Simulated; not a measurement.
# PrIn3: unfolded bands, part 2 of 2

How much of the parent's band structure survives the superstructure in PrIn3? Spin–orbit coupling is left out of the bands unless a step names it.

DFT, LDA+U, plane-wave PAW, default files, scalar-relativistic (the session's first sound run).

So far: The starting structure; Effective bands.

In doubt: a part-filled 4f shell, where there is one, can sit in one of many states, so energies may not be the lowest and differences between runs may mislead; derivatives with an open 4f shell can jump between states, which bears on forces and vibrations.

### Step 2. Effective bands (continued)

Simulated valence spectra by photon energy, shown to 13 eV, since a deeper line would dwarf them at some energies; the 100 % can be that line's tail at the edge; this run's widths, added to any smearing of the DOS itself: Gaussian 0.45 eV, Lorentzian 0.1 eV plus 0.08 an eV of depth. The intensity by binding energy, zero at the Fermi level; values in % of the maximum within 13 eV:

```tsv
binding energy (eV)	21.2 eV	40.8 eV	150 eV	1486.7 eV	9251.7 eV
-1	1.60	1.17	0.511	1.34	2.56
0	32.2	4.32	3.20	6.72	23.3
1	86.1	8.87	3.89	13.5	39.2
2	42.1	5.57	4.01	9.27	32.4
3	20.5	5.11	8.45	7.75	27.6
4	35.4	20.2	76.7	24.4	44.3
5	31.1	11.6	31.1	17.6	65.1
6	14.0	5.54	5.67	8.71	36.0
7	11.0	5.58	2.89	8.72	36.5
8	4.09	6.17	1.95	8.13	26.1
9	1.25	7.99	1.50	8.71	15.5
10	0.583	11.8	1.66	12.1	15.3
11	0.369	19.5	2.42	19.8	22.4
12	-	38.6	4.47	38.9	41.1
```

Maxima picked by a test of local sharpness, so broad peaks and shoulders can be missing; peaks within 0.45 eV of a curve's cut are left out. Valence peaks, by row:

```tsv
photon energy (eV)	binding energy (eV)	height (% of the maximum within 13 eV)	main shell	its share (%)
21.2	4.3	40.61	Pr 4f	48.3
21.2	1.25	100	Pr 5d	81.99
40.8	14.35	506.7	In 4d	99.82
40.8	4.25	25.32	Pr 4f	82.26
40.8	1.3	10.1	Pr 5d	62.25
150	18.2	8.216	Pr 5p	78.58
150	14.35	55.59	In 4d	98.84
150	4.25	100	Pr 4f	98.33
150	1.35	4.509	Pr 4f	50.96
150	0.25	4.329	Pr 4f	66.88
1487	18.15	50.71	Pr 5p	69.08
1487	14.35	504.8	In 4d	99.59
1487	4.3	30.12	Pr 4f	71.13
1487	1.3	15.91	Pr 5d	46.03
9252	18.3	261.6	Pr 5p	94.23
9252	14.35	485.7	In 4d	97.31
9252	7	36.5	In 5s	67.91
9252	5	65.23	In 5s	77.33
9252	1.35	48.67	In 5p	55.29
9252	0.3	33.95	In 5s	38.14
```

Recipe: projected DOS times atomic cross section and asymmetry factor (unpolarised light, 54.7° from the beam), occupied states only, Fermi edge at 77 K, a Lorentzian width of 0.1 eV growing by 0.08 eV per eV of binding energy, and a resolution of 0.45 eV. Curves are cut 10 eV under the photon energy, above any shell that the free atom's threshold puts out of reach, or at the lower edge of the window: 11.2 eV at 21.2 eV, 20.2 eV at 40.8 eV, 20.2 eV at 150 eV, 20.2 eV at 1486.7 eV and 20.2 eV at 9251.7 eV. A star in tables and legends marks shells that hold the states left over by the projection (0.1 % of the filled ones), a stand-in for orbitals that the files don't project on. Matrix elements of the solid and inelastic losses aren't modelled, nor non-dipole terms, which matter above 3 keV.

How the area divides among the shells (%):

```tsv
shell	21.2 eV	40.8 eV	150 eV	1486.7 eV	9251.7 eV
Pr 5p	0.0	3.7	6.8	8.1	34.7
Pr 5d	73.6	1.4	0.7	1.5	1.5
Pr 4f	8.9	2.3	46.4	2.2	0.3
In 5s	0.2	0.1	2.2	1.5	9.7
In 5p	17.0	0.3	1.1	1.2	3.7
In 4d	0.0	92.1	42.8	85.3	49.6
```

Cross sections used, in Mb an electron:

```tsv
shell	21.2 eV	40.8 eV	150 eV	1486.7 eV	9251.7 eV
Pr 5p	-	0.61	0.031	0.0016	3.0e-5
Pr 5d	2.7	0.42	0.0057	5.3e-4	2.4e-6
Pr 4f	0.48	1.0	0.57	0.0012	6.1e-7
In 5s	0.0079	0.041	0.016	5.0e-4	1.4e-5
In 5p	0.37	0.050	0.0050	2.4e-4	3.4e-6
In 4d	-	2.9	0.037	0.0031	8.1e-6
```

States with weight above 0.08 nearest the zero at Γ of the zone, within the window kept, -9.0 to 2.0 eV (levels that the program groups as degenerate share a row):

```tsv
E (eV)	weight, total	spin
-8.97	0.87	up
-8.94	0.87	down
-4.34	0.46	up
1.42	0.21	up
1.82	0.52	up
1.92	0.20	up
1.93	0.40	up
```

States with weight above 0.08 nearest the zero at X of the zone, within the window kept, -9.0 to 2.0 eV (levels that the program groups as degenerate share a row):

```tsv
E (eV)	weight, total	spin
-3.11	0.47	down
-3.07	0.17	down
-1.20	0.88	up
-1.20	0.08	up
-1.17	0.88	down
-1.17	0.08	down
1.42	0.28	up
1.82	0.50	up
1.92	0.11	up
1.93	0.69	up
```

States with weight above 0.08 nearest the zero at U of the zone, within the window kept, -9.0 to 2.0 eV (levels that the program groups as degenerate share a row):

```tsv
E (eV)	weight, total	spin
-1.20	0.69	up
-1.17	0.64	up
-1.12	0.70	down
-1.08	0.65	down
-0.39	0.42	down
-0.36	0.42	up
1.14	0.10	up
1.34	0.08	down
1.54	0.26	up
1.78	0.24	up
```

States with weight above 0.08 nearest the zero at K of the zone, within the window kept, -9.0 to 2.0 eV (levels that the program groups as degenerate share a row):

```tsv
E (eV)	weight, total	spin
-1.20	0.69	up
-1.17	0.64	up
-1.12	0.70	down
-1.08	0.65	down
-0.39	0.42	down
-0.36	0.42	up
1.14	0.10	up
1.34	0.08	down
1.54	0.26	up
1.78	0.24	up
```

At the Fermi level the DOS is 1.81 states/eV a cell, and on the broadened curves In 5p holds 45 % of the total there.

### Step 3. With PBEsol

This step: DFT, PBEsol+U, plane-wave PAW, default files, scalar-relativistic.

The run is repeated with PBEsol on the same cell, to see how much the levels hang on the functional.

The input, input.yaml:

```yaml
crystal:
  lattice:
    - [4.6707, 0.0, 0.0]
    - [0.0, 4.6707, 0.0]
    - [0.0, 0.0, 4.6707]
  atoms:
    - { symbol: Pr, position: [0.0, 0.0, 0.0], spin: 2.0 }
    - { symbol: In, position: [0.5, 0.5, 0.0] }
    - { symbol: In, position: [0.5, 0.0, 0.5] }
    - { symbol: In, position: [0.0, 0.5, 0.5] }
magnetization:
  spin_polarized: true
kpoints:
  mp_grid: { grid: [8, 8, 8] }
scf:
  occupations: { method: fermi_dirac, width: 0.05 }
  n_extra_bands: 10
hamiltonian:
  xc: pbesol
  pseudopotentials: { kind: paw }
  hubbard: [{ species: Pr, l: f, u_eff: 6 }]
output:
  forces: true
  stress: true
  eigenstates:
    kpoints:
      - [0.0, 0.0, 0.0]
      - [0.0, 0.08333333, 0.0]
      - [0.0, 0.16666667, 0.0]
      - [0.0, 0.25, 0.0]
      - [0.0, 0.33333333, 0.0]
      - [0.0, 0.41666667, 0.0]
      # [... 44 more points ...]
      - [0.16666667, 0.0, 0.0]
      - [0.08333333, 0.0, 0.0]
    e_range: [-9.0, 4.0]
    unfold: { supercell_matrix: [[-1, 1, 1], [1, -1, 1], [1, 1, -1]] }
```

Launch:

```bash
> dft run input.yaml --threads 4 --pin off --max-ram 10240MiB --backend cpu --events-out ev --progress --plain --runs-dir out
```

Numbers of over 12 decimals in the logs are rounded to 6 here.

What it wrote:

```text
[...]
Crystal: 4 atoms, lattice volume = 101.893 Å³
Basis set: ecut = 420 eV, 1935 PW (Γ), exchange–correlation on 64×64×64 points (8 copies of the dense FFT grid, shifted against one another)
Bands: 40, of which v1, the nominal top of the filled ones, is band 26 counted from 1 (25 counted from 0)
Symmetry: 48 space group operations
[...]
k-points: 35 of 512
[...]
SCF iter   1: F=—  HF=-23420.825997 eV  |F-HF|=—  |Δ(HF+E_count)|=         —  Δρ=3.31e-2 (↑3.13e-2 ↓3.31e-2)  dr2=8.49e0  dr2_m=3.68e-1  M=1.996 μB ∫|m|=2.133 μB  β_m=0.30  ethr=3.10e-3  ⟨swp⟩=6.0  Hψ=10966  notcnv=0  defer=22
[...]
SCF iter   7: F=—  HF=-23418.773262 eV  |F-HF|=—  |Δ(HF+E_count)|=   1.30e-5  Δρ=3.00e-5 (↑2.88e-5 ↓3.00e-5)  dr2=5.00e-6  dr2_m=1.79e-8  M=2.063 μB ∫|m|=2.125 μB  β_m=0.97  ethr=2.19e-7  ⟨swp⟩=2.1  Hψ=3561  notcnv=0
Bands: 36, of which v1, the nominal top of the filled ones, is band 26 counted from 1 (25 counted from 0)
Symmetry: 16 space group operations
k-points: 75 of 512
[...]
SCF iter   1: F=—  HF=-23418.801915 eV  |F-HF|=—  |Δ(HF+E_count)|=         —  Δρ=2.01e-2 (↑2.01e-2 ↓5.50e-4)  dr2=6.46e-2  dr2_m=9.79e-2  M=2.052 μB ∫|m|=2.127 μB  ethr=1.92e-6  ⟨swp⟩=8.0  Hψ=29348  notcnv=0  defer=104
[...]
SCF iter   8: F=-23418.808358 eV  HF=-23418.808358 eV  |F-HF|=3.54e-8  |Δ(HF+E_count)|=   2.42e-7  Δρ=3.45e-6 (↑3.45e-6 ↓2.62e-6)  dr2=5.82e-8  dr2_m=1.02e-9  M=2.052 μB ∫|m|=2.126 μB  ethr=1.92e-10  ⟨swp⟩=2.5  Hψ=19841  notcnv=0
SCF 1 converged in 8 iterations: F = -23418.808358 eV  dr2 = 5.82e-8
[...]
Symmetry: 8 space group operations
k-points: 105 of 512
[...]
SCF iter   3: F=-23418.808356 eV  HF=-23418.808356 eV  |F-HF|=1.65e-9  |Δ(HF+E_count)|=   2.41e-7  Δρ=3.15e-6 (↑3.15e-6 ↓2.64e-6)  dr2=1.11e-8  dr2_m=3.03e-9  M=2.052 μB ∫|m|=2.126 μB  ethr=1.92e-10  ⟨swp⟩=2.1  Hψ=22907  notcnv=0
[...]
k-points: 90 of 512
[...]
SCF iter   3: F=-23418.808358 eV  HF=-23418.808358 eV  |F-HF|=4.28e-9  |Δ(HF+E_count)|=   1.95e-5  Δρ=8.91e-7 (↑8.91e-7 ↓8.47e-7)  dr2=5.18e-9  dr2_m=9.76e-12  M=2.052 μB ∫|m|=2.126 μB  ethr=1.92e-10  ⟨swp⟩=2.0  Hψ=16301  notcnv=0
[...]
NSCF: frozen V_eff on 52 k-points
SCF converged after 15 iterations (7 of them in the search for the orbital order of the open f shells)
Magnetization: 2.0516 μB (27.0258 up, 24.9742 down)
Absolute magnetization: 2.1194 μB (∫|ρ↑−ρ↓|, with the PAW one-centre terms)
[...]
Per-site moments (μB) at R_I (Å): [(2.012039, 1.362357), (-0.00546937, 1.362357), (-0.00546937, 1.362357), (-0.00097003, 1.362357)]
Free energy (F): -23418.808358 eV
[...]
Internal energy: -23418.795202 eV  (E = F + TS)
E sigma→0 (E₀):  -23418.801780 eV
Entropy (-TS):   -0.013156 eV (-3.289 meV/atom)
Fermi energy:    12.071538 eV
[...]
--- Stress (GPa, compression-positive) ---
       -0.551057       0.000000       0.000000
        0.000000      -0.879055       0.000000
        0.000000       0.000000      -0.879055
  P = ⅓ Tr σ = -0.7697 GPa (-7.697 kbar)
--- Band table (eV; the first three rows and the last of 150) ---
  k-point 0 ↑: bands = [... 22 lower, 8.9819, 8.9856, 10.8507, 10.8507, 10.8530, 13.6051, 13.9508, 13.9889, ... 6 higher]
  k-point 1 ↑: bands = [... 22 lower, 8.4034, 9.1186, 10.8094, 10.8138, 11.2554, 13.4589, 13.7536, 13.9806, ... 6 higher]
  k-point 2 ↑: bands = [... 22 lower, 7.6939, 9.4880, 10.6809, 10.6888, 12.0250, 12.9123, 13.3236, 13.5992, ... 6 higher]
  k-point 74 ↓: bands = [... 22 lower, 8.5224, 10.4419, 10.4419, 10.4611, 14.8959, 14.9495, 14.9495, 15.1588, ... 6 higher]
Occupation matrices written to <dir>
```

Elapsed: 67 s, on 4 threads of Intel Xeon Platinum 8375C at 2.90GHz (Ice Lake), shared host; peak memory 2.2 GiB.

Numbers from this step:

```
free energy             : -23418.8084 eV
energy at zero smearing : -23418.8018 eV
smearing term TS        : 0.01316 eV
Fermi energy            : 12.07 eV
magnetization           : 2.052 μB
absolute magnetization  : 2.119 μB
site moments            : 2.012, -0.005469, -0.005469, -9.70e-4 μB
pressure                : -0.7697 GPa
```

A(k,E), total, spin up over k along the path and E. Zero: Fermi level.

Values in eV⁻¹, 12 rows by 16 columns, each cell a mean:
```
0.10 0.09 0.09 0.28 0.60 0.25 0.18 0.38 0.21 0.18 0.38 0.70 0.63 0.25 0.07 0.24
1.41 1.43 1.62 1.60 1.15 1.21 1.54 1.27 1.30 1.34 1.21 1.07 1.11 1.53 1.54 1.56
0.22 0.28 0.62 0.33 0.31 0.37 0.39 0.19 0.23 0.22 0.29 0.09 0.11 0.31 0.48 0.43
0.03 0.05 0.23 0.06 0.35 0.40 0.08 0.13 0.05 0.06 0.17 0.02 0.03 0.23 0.24 0.11
0.11 0.09 0.13 0.77 1.10 0.71 0.35 0.14 0.10 0.07 0.19 0.17 0.14 0.48 0.66 0.84
0.02 0.09 0.07 0.07 0.11 0.29 0.03 0.05 0.02 0.04 0.03 0.57 0.71 0.66 0.80 0.11
0.05 0.02 0.03 0.51 0.15 0.15 0.19 0.02 0.05 0.05 0.09 0.16 0.17 0.19 0.10 0.50
0.39 0.34 0.50 0.55 0.60 0.47 0.46 0.40 0.40 0.39 0.37 0.45 0.59 0.60 0.44 0.48
0.05 0.10 0.43 0.06 0.12 0.38 0.37 0.12 0.05 0.05 0.13 0.45 0.50 0.05 0.07 0.06
0.01 0.10 0.24 0.01 0.01 0.02 0.24 0.02 0.01 0.01 0.12 0.29 0.06 0.11 0.05 0.01
0.01 0.36 0.03 0.00 0.01 0.04 0.15 0.34 0.01 0.01 0.41 0.02 0.01 0.04 0.03 0.00
0.33 0.35 0.04 0.01 0.04 0.01 0.01 0.39 0.36 0.44 0.23 0.01 0.00 0.00 0.02 0.02
```
Columns: k along the path (Å⁻¹) from 0 to 6.04 (not evenly spaced); rows upwards: E (eV) from -8.7 to 3.59.

Peaks of A(k,E) at the labelled points: for each region the eleven nearest the zero at most, each over 6 % of that point's highest, and the highest may be left out; weight and spread sum the levels within three half widths or 0.3 eV, so near peaks share levels. Peaks of the spectral function, the first 40 of 55 rows:

```tsv
point	weight on	E (eV)	A (1/eV)	weight near the peak	rms spread of levels (eV)
Γ	total	-4.4	1.839	0.461	0
Γ	total	-3.08	0.386	0.106	0.03
Γ	total	-1.2	0.853	0.22	0.015
Γ	total	1.54	1.069	0.208	0
Γ	total	1.96	3.773	1.505	0.111
Γ	total	2.26	3.221	1.791	0.163
Γ	total	3.06	3.164	1.396	0.125
X	total	-4.4	2.052	0.509	0
X	total	-3.08	4.773	1.297	0.025
X	total	-1.2	7.414	1.926	0.014
X	total	1.54	1.435	0.285	0
X	total	1.94	4.671	1.995	0.119
X	total	2.18	4.209	2.808	0.194
X	total	2.42	2.751	1.624	0.118
X	total	3.06	3.989	2.103	0.152
X	total	3.28	2.953	1.595	0.121
U	total	-4.06	1.187	0.797	0.118
U	total	-1.16	8.282	2.684	0.045
U	total	-0.34	3.51	0.869	0.011
U	total	1.16	0.525	0.173	0.096
U	total	1.34	0.53	0.173	0.096
U	total	1.66	1.296	0.507	0.148
U	total	1.96	2.183	0.724	0.131
U	total	2.38	2.629	0.781	0.067
U	total	2.92	5.809	1.997	0.097
U	total	3.18	2.278	1.851	0.126
U	total	3.62	1.985	0.538	0.038
K	total	-4.06	1.187	0.797	0.118
K	total	-1.16	8.282	2.684	0.045
K	total	-0.34	3.51	0.869	0.011
K	total	1.16	0.525	0.173	0.096
K	total	1.34	0.53	0.173	0.096
K	total	1.66	1.296	0.507	0.148
K	total	1.96	2.183	0.724	0.131
K	total	2.38	2.629	0.781	0.067
K	total	2.92	5.809	1.997	0.097
K	total	3.18	2.278	1.851	0.126
K	total	3.62	1.985	0.538	0.038
L	total	-5.06	5.654	1.5	0.018
L	total	-4.34	2.061	0.5	0
```

Levels are drawn here with a half width of 0.08 eV, so heights of A(k,E) don't compare between steps with other widths.

### Step 4. Results

* least gap of the main run, on its meshes and path: under 0.05 eV or none
* weight of the stored levels near the edges (6 eV each way at most) held by levels of under half a state: 69 %, in 16.0 levels a point
* strongest listed peak within 13 eV of the zero, at 1486.7 eV: 4.3 eV binding, mostly Pr 4f
* strongest listed peak within 13 eV of the zero, at 21.2 eV: 1.2 eV binding, mostly Pr 5d
* Pr 4f centre of the filled part: -4.25 eV (2.1 states an atom)

In words: In PrIn3, 6 % of the unfolded weight of the stored levels near the edges (6 eV each way at most) lies in levels of weight 0.8 or more, which follow one band of the small cell, and 69 % in levels under 0.5; close or degenerate levels can share a band's weight without a visible splitting, and the cell has no clear gap on its mesh. At 21.2 eV the valence spectrum has its highest listed peaks within 10.8 eV at 1.2 eV (Pr 5d) and 4.3 eV (mixed, Pr 4f leading). At 1486.7 eV the valence spectrum has its highest listed peak within 13 eV at 4.3 eV (Pr 4f), and the deeper In 4d line at 14.3 eV is higher still (without the spin–orbit splitting that a measurement shows). The shell named is the one with most of the intensity, cross sections included, not always the one with most states there. In the main run, from 1486.7 eV towards hard X-rays the In 5s share grows by 8 points, as its cross section falls more slowly with photon energy than those of the shells it gains on. The state is magnetic, reached from one typed start; no other magnetic start was tried. Band theory can't give the multiplets or the screened and unscreened peaks that open f shells show in photoemission, so the f part is a rough guide. Spin–orbit coupling is left out, which matters for the heavy atoms here. The small cell is a construct: the lattice that results if the sites told apart by the superstructure are taken as alike. No such crystal need exist. Point labels of the unfolded spectra are those of the small cell's ideal zone; band tables of other cells use their own zones, and a strained cell shifts the points a little. In an ordered cell, fractional weights come from the new period, which folds the small cell's bands onto each other and mixes them.

[Logs are printed without paths, hosts, clocks, repeated set-up lines and the standing remarks that a program may print on its own settings, such as how far it seeks lower states.]

[Hosts, paths, dates, database ids (printed as entryN), source tags and the programs' standing remarks are cut or masked in the printed files.]

[Maps of the electrostatic potential energy from the program leave out the sawtooth potential of an applied field or a dipole correction, so their vacuum need not be flat; work functions include it.]
